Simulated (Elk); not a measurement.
# Magnetic state of CrSe2 from several starts

Aim: find out whether CrSe2 carries moments, and which collinear order costs least.

Method: PBEsol with U = 4.40 eV, J = 0.90 eV on Cr d; all-electron APW+lo, Dirac cores, scalar-relativistic bands, in Elk 11.2.3 (patched build).

## (1) The structure

The structure is trigonal, space group P-3m1 (No. 164). Conventional cell: a = 3.528 Å, b = 3.528 Å, c = 5.773 Å, α = 90.00°, β = 90.00°, γ = 120.00°. Nearest to Cr lie 6 Se at 2.49 Å. Se has 3 Cr at 2.49 Å nearest. Farther neighbours and most contacts between anions are not listed.

The cell comes from a database of computed structures and need not be the stable phase.

## (2) Start 1: ferro +

Parallel moments need no larger cell; this start tests for a ferromagnetic state only. A Hubbard term is added for the open shell, at a value in common use.

The last three numbers of an atom's line are a seed field in its sphere. It points against the wanted moment and shrinks by the factor reducebf each loop.

The input, elk.in:

```
tasks
  0
  33
  73

xctype
  22

rgkmax
  7.0

nempty
  8

swidth
  0.003

reducebf
  0.6

epsengy
  1e-05

maxscl
  100

lmaxi
  2

spinpol
  .true.

sppath
  './'

avec
  6.66707811846 0.00000000000 0.00000000000
  -3.33353905923 5.77385901953 0.00000000000
  0.00000000000 0.00000000000 10.90943968080

atoms
  2
  'Cr.in'
  1
  0.0000000000 0.0000000000 0.0000000000   0.000000 0.000000 -0.300000
  'Se.in'
  2
  0.6666666700 0.3333333300 0.7528510100   0.000000 0.000000 0.000000
  0.3333333300 0.6666666700 0.2471489900   0.000000 0.000000 0.000000

ngridk
  6 6 6

dft+u
  1 1
  1 2 0.161697 0.033074

plot3d
  0 0 0
  1 0 0
  0 1 0
  0 0 1
  18 18 29
```

Run with:

```
$ OMP_NUM_THREADS=4 elk
```

Numbers of over 12 decimals in the logs are rounded to 6 here.

The log of the run:

```text
Warning(init1): few empty states an atom for a second variation :    8.000000000
 they are its basis, with spin, DFT+U, afieldc (12 by default), in Hartree-Fock and RDMFT; 30 and more for pressures
Warning(gndstate): forces or DFT+U at lmaxo under 8 : 6
  [figures from our tests cut]: type lmaxo 8 and lmaxapw 10

--- INFO.OUT ---
┌─────────────────────────┐
│ Elk code version 11.2.3 │
└─────────────────────────┘

All units are atomic (Hartree, Bohr, etc.)

┌─────────────────────────────────────────────────┐
│ Ground-state run starting from atomic densities │
└─────────────────────────────────────────────────┘

Lattice vectors :
   6.667078118       0.000000000       0.000000000
  -3.333539059       5.773859020       0.000000000
   0.000000000       0.000000000       10.90943968

Reciprocal lattice vectors :
  0.9424196320      0.5441062283      -0.000000000
   0.000000000       1.088212457       0.000000000
   0.000000000      -0.000000000      0.5759402399

Unit cell volume      :    419.9563618
Brillouin zone volume :   0.5906571158

Muffin-tin inner radius fraction :   0.1000000000E-01

Nuclei treated as point charges

Species : 1 (Cr)
 parameters loaded from : Cr.in
 name : chromium
 nuclear charge    :   -24.00000000
 electronic charge :    24.00000000
 atomic mass :    94783.09202
 muffin-tin radius :    2.324810923
 number of radial points in muffin-tin :    993
 inner part over the whole radius :   0.9951229075E-02
 number on inner part of muffin-tin    :    699
 approximate nuclear radius :   0.6987106690E-04
 number of mesh points to nuclear radius :    329
 atomic positions (lattice), magnetic fields (Cartesian) :
  1 :   0.00000000  0.00000000  0.00000000    0.00000000  0.00000000 -0.30000000

Species : 2 (Se)
 parameters loaded from : Se.in
 name : selenium
 nuclear charge    :   -34.00000000
 electronic charge :    34.00000000
 atomic mass :    143935.2749
 muffin-tin radius :    2.324810923
 number of radial points in muffin-tin :    993
 inner part over the whole radius :   0.9911049340E-02
 number on inner part of muffin-tin    :    702
 approximate nuclear radius :   0.7785908700E-04
 number of mesh points to nuclear radius :    343
 atomic positions (lattice), magnetic fields (Cartesian) :
  1 :  -0.33333333  0.33333333 -0.24714899    0.00000000  0.00000000  0.00000000
  2 :   0.33333333 -0.33333333  0.24714899    0.00000000  0.00000000  0.00000000

Total number of atoms per unit cell :    3
Total muffin-tin volume :    157.8965993
 ratio of muffin-tin to unit cell volume :   0.3759833488

Spin treatment :
 spin-polarised
 global magnetic field (Cartesian) :    0.000000000       0.000000000       0.000000000
 collinear magnetisation in z-direction

Number of Bravais lattice symmetries :   24
Number of crystal symmetries         :   12
Crystal has inversion symmetry
Real symmetric eigensolver will be used

k-point grid :      6     6     6
k-point offset :    0.000000000       0.000000000       0.000000000
k-point set is reduced with full crystal symmetry group
Total number of k-points :       34

Muffin-tin radius times maximum |G+k| :    7.000000000
 using average radius
Maximum |G+k| for APW functions       :    3.010997553
Maximum (1/2)|G+k|²                   :    4.533053132
Maximum |G| for potential and density :    12.00000000
Constant for pseudocharge density :    7
 order of it for each species :   14  14
 order of it for pair densities of each species (exact exchange by exxq0 0: 14) :   10  10
Radial integration step length :    1

G-vector grid sizes :     27    27    42
Number of G-vectors :    12287

Maximum angular momentum used for
 APW functions            :    8
 outer part of muffin-tin :    6
 inner part of muffin-tin :    2

Total nuclear charge    :   -92.00000000
Total core charge       :    46.00000000
Total valence charge    :    46.00000000
Total excess charge     :    0.000000000
Total electronic charge :    92.00000000

Effective Wigner radius, rₛ :    1.029064452

Number of empty states         :     24
Total number of valence states :     96
Total number of core states    :     46

Third-order local-orbitals added for an l without core states : T
Total number of local-orbitals :     63

Exchange-correlation functional :     22     0     0
 PBEsol, Phys. Rev. Lett. 100, 136406 (2008)
 gradient requirement :    1
 generalised gradient approximation (GGA)

DFT+U calculation
 fully localised limit (FLL)
 see Phys. Rev. B 52, R5467 (1995)
 species : 1 (Cr), l = 2, U =   0.16169700, J =   0.03307400

Smearing type :    3
 Fermi-Dirac
Smearing width :   0.3000000000E-02
Effective electronic temperature (K) :    947.3250744

Mixing type :    3
 Broyden mixing, J. Phys. A: Math. Gen. 17, L317 (1984)

Kohn-Sham potential initialised from atomic data

┌──────────────────────────────┐
│ Self-consistent loop started │
└──────────────────────────────┘

┌─────────────────┐
│ Loop number : 1 │
└─────────────────┘

Energies :
 Fermi                       :     0.145768
 sum of occupied eigenvalues :     -3432.3283752274
 electron kinetic            :      6027.3986016111
 core electron kinetic       :      5517.3945114400
 Coulomb                     :     -11714.739569783
 Coulomb potential           :     -9174.7976108340
 nuclear-nuclear             :     -749.65308635128
 electron-nuclear            :     -12771.732271070
 Hartree                     :      1806.6457876377
 Madelung                    :     -7127.3407643665
 xc potential                :     -284.85717798709
 xc effective B-field        :    -0.63139187157458E-01
 external B-field            :      0.000000
 exchange                    :     -214.67613680974
 correlation                 :     -5.040428
 DFT+U                       :     0.71829211156720E-01
 electron entropic           :    -0.30492443314690E-02
 total energy                :     -5906.9887532030
 (external B-field energy excluded from total)

Density of states at Fermi energy :    110.5585797
 (states/Hartree/unit cell)

Estimated indirect band gap :   0.8542772670E-03
 from k-point 30 to k-point 33
Estimated direct band gap   :   0.3259665840E-02
 at k-point 26

Charges :
 core                        :    46.00000000
 valence                     :    46.00000000
 interstitial                :    5.343479950
 muffin-tins (core leakage)
  species : 1 (Cr)
   atom 1                    :    21.25643258     ( -0.2216336217E-06)
  species : 2 (Se)
   atom 1                    :    32.70004373     (  0.9756461419E-04)
   atom 2                    :    32.70004373     (  0.9756461419E-04)
 total in muffin-tins        :    86.65652005
 total calculated charge     :    91.99912895
 total charge                :    92.00000000
 error                       :   0.8710470951E-03

Moments :
 interstitial                :   0.2281011666
 muffin-tins
  species : 1 (Cr)
   atom 1                    :    1.699947033
  species : 2 (Se)
   atom 1                    :  -0.2491818264E-01
   atom 2                    :  -0.2491818264E-01
 total in muffin-tins        :    1.650110667
 total moment                :    1.878211834

┌─────────────────┐
│ Loop number : 2 │
└─────────────────┘

Energies :
 Fermi                       :     0.137296
 sum of occupied eigenvalues :     -3432.3298333551
 electron kinetic            :      6027.7516783446
 core electron kinetic       :      5517.3480784360
 Coulomb                     :     -11714.808244245
 Coulomb potential           :     -9174.8864873153
 nuclear-nuclear             :     -749.65308635128
 electron-nuclear            :     -12771.759840291
 Hartree                     :      1806.6046823966
 Madelung                    :     -7127.3650005877
 xc potential                :     -285.10091562834
 xc effective B-field        :    -0.76746013927020E-01
 external B-field            :      0.000000
 exchange                    :     -214.68292974303
 correlation                 :     -5.038318
 DFT+U                       :     0.78854953099433E-01
 electron entropic           :    -0.22851807936304E-02
 total energy                :     -5906.7012437450
 (external B-field energy excluded from total)

Density of states at Fermi energy :    79.84241881
 (states/Hartree/unit cell)

Estimated indirect band gap :   0.1186928895E-02
 from k-point 17 to k-point 18
Estimated direct band gap   :   0.5577132542E-02
 at k-point 6

Charges :
 core                        :    46.00000000
 valence                     :    46.00000000
 interstitial                :    5.339874321
 muffin-tins (core leakage)
  species : 1 (Cr)
   atom 1                    :    21.16538477     ( -0.2216342541E-06)
  species : 2 (Se)
   atom 1                    :    32.74737045     (  0.9761950436E-04)
   atom 2                    :    32.74737045     (  0.9761950436E-04)
 total in muffin-tins        :    86.66012568
 total calculated charge     :    91.99917044
 total charge                :    92.00000000
 error                       :   0.8295606033E-03

Moments :
 interstitial                :   0.2412386796
 muffin-tins
  species : 1 (Cr)
   atom 1                    :    1.824583796
  species : 2 (Se)
   atom 1                    :  -0.3288097596E-01
   atom 2                    :  -0.3288097596E-01
 total in muffin-tins        :    1.758821844
 total moment                :    2.000060524

RMS change in Kohn-Sham potential (target) :    3.539701385     (  0.1000000000E-05)
Absolute change in total energy (target)   :   0.2875094580     (  0.1000000000E-04)

[... loops 3 to 34 left out ...]

┌──────────────────┐
│ Loop number : 35 │
└──────────────────┘

Energies :
 Fermi                       :     0.178943
 sum of occupied eigenvalues :     -3424.1221289147
 electron kinetic            :      6034.4435629608
 core electron kinetic       :      5517.2542325071
 Coulomb                     :     -11721.076173440
 Coulomb potential           :     -9169.3602806337
 nuclear-nuclear             :     -749.65308635128
 electron-nuclear            :     -12790.047849077
 Hartree                     :      1818.6247619889
 Madelung                    :     -7136.3960331228
 xc potential                :     -289.03137089328
 xc effective B-field        :    -0.174040
 external B-field            :      0.000000
 exchange                    :     -215.47055490080
 correlation                 :     -5.042216
 DFT+U                       :     0.179823
 electron entropic           :    -0.12114496380669E-02
 total energy                :     -5906.9667696560
 (external B-field energy excluded from total)

Density of states at Fermi energy :    41.20817189
 (states/Hartree/unit cell)

Estimated indirect band gap :   0.1730036568E-02
 from k-point 30 to k-point 22
Estimated direct band gap   :   0.5465110184E-02
 at k-point 22

Charges :
 core                        :    46.00000000
 valence                     :    46.00000000
 interstitial                :    4.910392212
 muffin-tins (core leakage)
  species : 1 (Cr)
   atom 1                    :    22.55285999     ( -0.2216370962E-06)
  species : 2 (Se)
   atom 1                    :    32.26837390     (  0.9628782774E-04)
   atom 2                    :    32.26837390     (  0.9628782774E-04)
 total in muffin-tins        :    87.08960779
 total calculated charge     :    91.99910805
 total charge                :    92.00000000
 error                       :   0.8919482955E-03

Moments :
 interstitial                :   0.1244103396
 muffin-tins
  species : 1 (Cr)
   atom 1                    :    2.865201298
  species : 2 (Se)
   atom 1                    :  -0.1556354279
   atom 2                    :  -0.1556354279
 total in muffin-tins        :    2.553930443
 total moment                :    2.678340782

RMS change in Kohn-Sham potential (target) :   0.1111238127E-06 (  0.1000000000E-05)
Absolute change in total energy (target)   :   0.7173287486E-05 (  0.1000000000E-04)

Convergence targets achieved

┌──────────────────┐
│ Loop number : 36 │
└──────────────────┘

Energies :
 Fermi                       :     0.178943
 sum of occupied eigenvalues :     -3424.1221282565
 electron kinetic            :      6034.4435634231
 core electron kinetic       :      5517.2542325136
 Coulomb                     :     -11721.076173151
 Coulomb potential           :     -9169.3602802042
 nuclear-nuclear             :     -749.65308635128
 electron-nuclear            :     -12790.047849010
 Hartree                     :      1818.6247622107
 Madelung                    :     -7136.3960330489
 xc potential                :     -289.03137055760
 xc effective B-field        :    -0.174041
 external B-field            :      0.000000
 exchange                    :     -215.47055514452
 correlation                 :     -5.042216
 DFT+U                       :     0.179823
 electron entropic           :    -0.12114515530460E-02
 total energy                :     -5906.9667691691
 (external B-field energy excluded from total)

Density of states at Fermi energy :    41.20824171
 (states/Hartree/unit cell)

Estimated indirect band gap :   0.1730013886E-02
 from k-point 30 to k-point 22
Estimated direct band gap   :   0.5465244567E-02
 at k-point 22

Charges :
 core                        :    46.00000000
 valence                     :    46.00000000
 interstitial                :    4.910392208
 muffin-tins (core leakage)
  species : 1 (Cr)
   atom 1                    :    22.55286003     ( -0.2216364372E-06)
  species : 2 (Se)
   atom 1                    :    32.26837388     (  0.9628782488E-04)
   atom 2                    :    32.26837388     (  0.9628782488E-04)
 total in muffin-tins        :    87.08960779
 total calculated charge     :    91.99910805
 total charge                :    92.00000000
 error                       :   0.8919481698E-03

Moments :
 interstitial                :   0.1244087670
 muffin-tins
  species : 1 (Cr)
   atom 1                    :    2.865206223
  species : 2 (Se)
   atom 1                    :  -0.1556383407
   atom 2                    :  -0.1556383407
 total in muffin-tins        :    2.553929542
 total moment                :    2.678338309

┌──────────────────────────────┐
│ Self-consistent loop stopped │
└──────────────────────────────┘

Warning : forces or DFT+U at lmaxo under 8 : 6

Wrote STATE.OUT
```

It took 2.3 min on 4 threads of Arm Neoverse V1, shared host; peak memory 0.36 GiB; 8.6 min of CPU time.

Spin moment in the muffin-tin sphere by atom:

| atom | spin moment in the muffin-tin sphere (μB) |
| --- | --- |
| Cr1 | 2.87 |
| Se2 | -0.16 |
| Se3 | -0.16 |

This step gave:

| Item | Value |
| --- | --- |
| density of states at the Fermi level | 1.514 states/eV/cell |
| moment between the spheres | 0.1244 μB |
| magnetization | 2.678 μB |
| final state | ferromagnetic |

After 36 cycles the largest moment stands at 2.87 μB.

(Part 1 of 2 ends here.)

[Logs and program files are shortened in this print: banners, set-up blocks, solver, clock and traceback lines can be left out without a mark of their own.]

[Logs are printed without paths, hosts, clocks, repeated set-up lines and the standing remarks that a program may print on its own settings, such as how far it seeks lower states.]

[Hosts, paths, dates, database ids (printed as entryN), source tags and the programs' standing remarks are cut or masked in the printed files.]

[Where a cell is said to come from a database of computed structures, the database is the Materials Project.]
